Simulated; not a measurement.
# Ir (Fm-3m, 1 atom in the cell): from the cell to its phonons, part 2 of 2

Aim: the vibrations of Ir (Fm-3m, 1 atom in the cell), their spectra, and whether the structure is stable.

DFT PBEsol, scalar-relativistic, plane waves, PAW.

So far. Step 3 (Tight relaxation): The forces vanish by symmetry and the pressure is 0.000 GPa, within the tolerances set. The cell now holds 14.05 Å³/atom. The relaxed cell has a = 3.830 Å (conventional setting).

The database entry behind the starting cell differs from later determinations by our own check (0.1 to 0.3 % short, probably kX units), so it need not match the best structure at ambient conditions.

## (4) Response at finite wavevector

Stability and thermal properties need the whole zone. Linear response on a 4×4×4 q mesh gives force constants as far as a supercell of that size would.

The input, input.yaml:

```yaml
crystal:
  lattice:
    - [0.0, 1.9150998546, 1.9150998546]
    - [1.9150998546, 0.0, 1.9150998546]
    - [1.9150998546, 1.9150998546, 0.0]
  atoms:
    - { symbol: Ir, position: [0.0, 0.0, 0.0] }
kpoints:
  mp_grid: { grid: [24, 24, 24] }
hamiltonian:
  xc: pbesol
scf:
  occupations: { method: methfessel_paxton, width: 0.2 }
output:
  eigenvalues: true
phonons:
  method: dfpt
  qmesh: [4, 4, 4]
  temperatures: { t_max: 1000, t_step: 50 }
  qpath:
    path:
      - [[0.0, 0.0, 0.0], [0.5, 0.0, 0.5], [0.625, 0.25, 0.625]]
      - [[0.375, 0.375, 0.75], [0.0, 0.0, 0.0], [0.5, 0.5, 0.5], [0.5, 0.25, 0.75], [0.5, 0.0, 0.5]]
    npoints: 10
```

Launch:

```sh
$ dft run input.yaml --threads 4 --pin off --max-ram 7168MiB --backend cpu --events-out ev --progress --plain --runs-dir out
```

Numbers of over 12 decimals in the logs are rounded to 6 here.

The log of the run:

```text
[...]
Crystal: 1 atoms, lattice volume = 14.048 Å³
Basis set: ecut = 420 eV, 283 PW (Γ), exchange–correlation on 40×40×40 points (8 copies of the dense FFT grid, shifted against one another)
Bands: 13, of which v1, the nominal top of the filled ones, is band 9 counted from 1 (8 counted from 0)
Symmetry: 48 space group operations
k-points: 413 of 13824
[...]
SCF iter   1: F=—  HF=-11799.034154 eV  |F-HF|=—  |Δ(HF+E_count)|=         —  Δρ=5.49e-3  dr2=1.74e-3  ethr=1.77e-3  ⟨swp⟩=5.0  Hψ=25670  notcnv=0
[...]
SCF iter   7: F=-11799.033967 eV  HF=-11799.033967 eV  |F-HF|=7.28e-12  |Δ(HF+E_count)|=  5.28e-11  S|Δr|=    0.00e0  Δρ=1.16e-7  dr2=1.58e-12  ethr=1.00e-12  ⟨swp⟩=5.4  Hψ=20633  notcnv=0
SCF 1 converged in 7 iterations: F = -11799.033967 eV  dr2 = 1.58e-12
[...]
NSCF: frozen V_eff on 413 k-points
[...]
DFPT response loops at q = (0, 0, 0) (fractional): preconditioner auto → Kerker (q_TF=auto, 2.816 Å⁻¹) (partly filled bands, converged f_vac=0.000); β = 1.00, the filter's whole step (`scf.mixing.beta` (0.50) is not read by the response loops under this deck's `scf.mixing.preconditioner`; to damp them name `kerker` or `kerker_dos`, under which they read `scf.mixing.beta`, and type it under 1.00, their step now; both keys bind the ground state too); Broyden in place of MSR1
[...]
phonons.qmesh, q = [0.0000, 0.2500, -0.5000]: its response loops start from zero, take more passes and end by a threshold: the memory limit or budget leaves too little room for the subspace of the ground state's own states beside the solves, or none could be made (phonons.method)
[...]
SCF converged after 7 iterations
[...]
Free energy (F): -11799.033967 eV
[...]
Internal energy: -11799.034252 eV  (E = F + TS)
E sigma→0 (E₀):  -11799.034038 eV
Entropy (-TS):   0.000284 eV (0.284 meV/atom)
Fermi energy:    25.891574 eV
[...]
--- Band table (eV; the first three rows and the last of 413) ---
  k-point 0: bands = [... 5 lower, 21.9374, 21.9374, 21.9374, 24.6859, 24.6859, 39.4290, 44.9696, 44.9696]
  k-point 1: bands = [... 5 lower, 21.8938, 21.9719, 21.9719, 24.6623, 24.6623, 39.5672, 44.5804, 45.1012]
  k-point 2: bands = [... 5 lower, 21.7739, 22.0685, 22.0685, 24.6019, 24.6019, 39.9633, 43.6844, 45.4898]
  k-point 412: bands = [... 5 lower, 20.9317, 20.9317, 24.0439, 27.4044, 34.0476, 34.9316, 34.9316, 39.2405]
--- Phonons (Γ-DFPT): 1 representative perturbation + reference (Σ response iterations 3) ---
  ASR residual: 1.077e-4 → 0.000e0 eV/Å²; symmetrization residual: 1.743e-12 eV/Å²
  ASR residual per site (eV/Å²): 1.08e-4
  Γ frequencies (cm⁻¹): 0.00 0.00 0.00
--- Phonons (arbitrary-q DFPT): 8 irreducible q on the 4×4×4 mesh ---
  q = [0.0000, 0.0000, 0.0000] (star 1, of the zone-centre solve; hermiticity 2.66e-9, symmetrization 1.62e-8): -0.00 -0.00 -0.00
  q = [0.0000, 0.0000, 0.2500] (star 8, 1 solved perturbation on 7200 of 13824 k-point pairs; hermiticity 2.25e-14, symmetrization 8.20e-14): 85.89 85.89 167.58
[...]
q = [0.0000, 0.2500, 0.2500] (star 6, 2 solved perturbations in 5784 linear systems a pass and spin channel, the states on 3756 of 13824 k-point pairs; hermiticity 2.65e-14, symmetrization 5.82e-14): 114.45 114.45 181.85
[...]
sum rule: each row above includes the acoustic sum rule's correction from the zone centre's row sums; it moved no ω² by more than (0.39 cm⁻¹)²
  mesh force constants: q→R imaginary residual 0.00e0; ASR residual 1.077e-4 → 0.000e0 eV/Å²; symmetrization residual 1.776e-14 eV/Å²
  interpolated dispersion: 62 rows × 3 modes
  density of states and harmonic sums: on the 28×28×28 q-mesh, interpolated from the force constants of a 4×4×4 supercell (no non-analytic term)
  largest difference from the sums on the solved wave vectors: F 1.11e-2 eV, S 1.51e-5 and C_V 4.03e-6 eV/K
  zero-point energy: 0.027337 eV/cell   skipped modes (ω ≤ 0): 3   left out of the sums: 4.56e-5 of the cell's modes: C_V's classical limit lies that fraction below 3 k_B per atom; for a crystal, a wire or a layer, F and S can be off by more, and a phonons.interpolated_qmesh denser along its periods is the remedy for the sampling
```

Wall time 4.3 min (4 threads of Arm Neoverse V2, shared host); peak memory 4.1 GiB.

The column dr2 measures how far the density is from self-consistency, as an energy; F and HF (Harris–Foulkes) agree once it is small.

Numbers from this step:

| Property | Result |
| --- | --- |
| sum-rule residual before enforcement | 1.08e-4 eV/Å² |
| lowest frequency on the path | 0 cm⁻¹ |
| highest frequency on the path or at a solved wavevector | 201.8 cm⁻¹ |
| mean frequency | 147 cm⁻¹ |
| Debye temperature (second moment) | 280 K |
| logarithmic mean frequency | 142.6 cm⁻¹ |
| lowest mode on the q mesh (acoustic modes at Γ apart) | 85.89 cm⁻¹ |
| zero-point energy per atom | 27.34 meV |
| heat capacity at 300 K | 23.89 J/(mol atoms K) |
| vibrational entropy at 300 K | 34.97 J/(mol atoms K) |

Frequencies (cm⁻¹) solved at each irreducible wavevector; negative means imaginary. Frequencies by wavevector, by row:

```tsv
q in reciprocal lattice units	star	mode 1	mode 2	mode 3
0 0 0	1	0	0	0
0 0 0.25	8	85.9	85.9	167.6
0 0 -0.5	4	115.8	115.8	201.8
0 0.25 0.25	6	114.5	114.5	181.8
0 0.25 -0.5	24	137	148.3	186.6
0 0.25 -0.25	12	126.5	138.4	189.2
0 -0.5 -0.5	3	150.3	150.3	190.7
0.25 -0.5 -0.25	6	160.2	164.9	164.9
```

Interpolated from a 4×4×4 q mesh. Phonon branches along the path, in cm⁻¹:

```tsv
point	branch 1	branch 2	branch 3
Γ	0	0	0
halfway	114	114	182
X	150	150	191
halfway	149	154	186
U	146	165	174
jump to K	146	165	174
halfway	105	114	182
Γ	0	0	0
halfway	86	86	168
L	116	116	202
halfway	136	147	186
W	160	165	165
halfway	152	155	182
X	150	150	191
```

The phonon branches as a text plot (rows in cm⁻¹):

```
    198 |       ****                           ******
    189 |           ****     ***              *      **        **
    181 |      *        **  *   *            *         *     **
    172 |                 **                            *  **
    164 |    **          ***     *          *            ***
    156 |              **   *                          ***  ***
    147 |         *********                *          * *     ***
    139 |        *         ****   **                 ***
    130 |   *   *            ***                    **
    122 |                      *                   **
    114 |      *                *         *    ****
    105 |                       *             *
     97 |    **                  *  *        *
     88 |  *                     *          *
     80 |                                *
     71 |   *                     **       *
     63 |
     55 |                           **    *
     46 | **                        *
     38 |                               **
     29 |                            *
     21 | *                          *  *
     13 |
      4 |*                            **
         Γ           X  U|K            Γ         L        W     X
```

Tetrahedra on a 28×28×28 mesh, mean over bins of 2 cm-1. Interpolated from a 4×4×4 q mesh. The phonon density of states by wavenumber; read off at these points:

wavenumber (cm⁻¹), phonon density of states (1/cm⁻¹/cell) and a bar:
```
      5.0     0.0000 
     10.0     0.0000 
     15.0     0.0001 
     20.0     0.0002 
     25.0     0.0003 
     30.0     0.0004 
     35.0     0.0006 
     40.0     0.0008 
     45.0     0.0011 
     50.0     0.0014 #
     55.0     0.0017 #
     60.0     0.0021 #
     65.0     0.0025 #
     70.0     0.0030 #
     75.0     0.0037 ##
     80.0     0.0044 ##
     85.0     0.0053 ##
     90.0     0.0064 ###
     95.0     0.0078 ####
    100.0     0.0095 ####
    105.0     0.0119 #####
    110.0     0.0153 #######
    115.0     0.0217 ##########
    120.0     0.0272 ############
    125.0     0.0296 #############
    130.0     0.0325 ###############
    135.0     0.0358 ################
    140.0     0.0399 ##################
    145.0     0.0451 ####################
    149.0     0.0522 ########################
    150.0     0.0480 ######################
    155.0     0.0297 #############
    160.0     0.0198 #########
    165.0     0.0086 ####
    170.0     0.0086 ####
    175.0     0.0188 ########
    180.0     0.0271 ############
    185.0     0.0371 #################
    190.0     0.0633 #############################
    191.0     0.0665 ##############################
    195.0     0.0242 ###########
    200.0     0.0054 ##
```

Second derivatives of the energy by pair, one row for each kind of neighbour of each atom listed. Each entry sums the pair over the periodic images of the supercell that the q mesh stands for, and in a polar crystal it holds the long-range dipole part too. Force constants by pair, by row:

```tsv
atom	neighbour	distance (Å)	third of the trace (eV/Å²)	along the pair's line (eV/Å²)
Ir1	itself	0	16.05	–
Ir1	Ir	2.708	-0.9356	-3.115
Ir1	Ir	3.83	-0.113	-1.053
Ir1	Ir	4.691	-0.1471	-0.4229
Ir1	Ir	5.417	-0.1757	-0.4422
Ir1	Ir	6.056	0.0293	0.0546
Ir1	Ir	6.634	-0.0368	-0.0368
```

Harmonic thermodynamic functions per atom, from the density of states. Interpolated from a 4×4×4 q mesh. Thermodynamic functions, by row:

```tsv
T (K)	F_vib (meV/atom)	S (J/mol-atom/K)	C_V (J/mol-atom/K)
0	27.34	0	0
50	27	2.676	7.304
100	23.42	11.34	17.33
200	3.8	25.5	22.66
300	-27.83	34.97	23.89
400	-67.82	41.91	24.34
500	-114.2	47.37	24.56
600	-165.7	51.85	24.67
700	-221.4	55.66	24.74
800	-280.9	58.97	24.79
900	-343.6	61.89	24.82
1000	-409.1	64.51	24.84
```

Harmonic mean-square displacement, third of the trace. Interpolated from a 4×4×4 q mesh. Mean square displacements, by row:

```tsv
T (K)	Ir1 U_eq (Å²)
0	6.40e-4
100	9.40e-4
300	0.00231
600	0.00451
```

Symmetry leaves 8 wavevectors to solve. The lowest mode among them, the acoustic zeros apart, lies at q = (0, 0, 0.25) and is real, 85.9 cm⁻¹.

## (5) Results

```json
{"space group after relaxation (within 0.01 Å)": "Fm-3m", "volume per atom": "14.0 Å³", "electronic character": "no gap on this mesh", "lowest mode on the q mesh (acoustic modes at Γ apart)": "85.9 cm⁻¹", "highest frequency on the path or at a solved wavevector": "202 cm⁻¹", "zero-point energy per atom": "27.3 meV", "heat capacity at 300 K": "23.9 J/(mol atoms K)", "vibrational entropy at 300 K": "35.0 J/(mol atoms K)", "Debye temperature (second moment)": "280 K", "imaginary modes on the 4×4×4 q mesh": "none"}
```

In words: The structure is a minimum as far as tested: no mode is imaginary at the 8 irreducible wavevectors of the 4×4×4 mesh, and the softest away from the acoustic zeros lies at 86 cm⁻¹. With no gap, or one that is small against the smearing, the frequencies hang on the k mesh and the smearing, most of all near Kohn anomalies. Spin-orbit coupling is left out, which can matter for the heavy elements here. These are harmonic frequencies at zero temperature: anharmonic shifts, linewidths and thermal expansion are left out.

[Logs are printed without paths, hosts, clocks, repeated set-up lines and the standing remarks that a program may print on its own settings, such as how far it seeks lower states.]

[Hosts, paths, dates, database ids (printed as entryN), source tags and the programs' standing remarks are cut or masked in the printed files.]
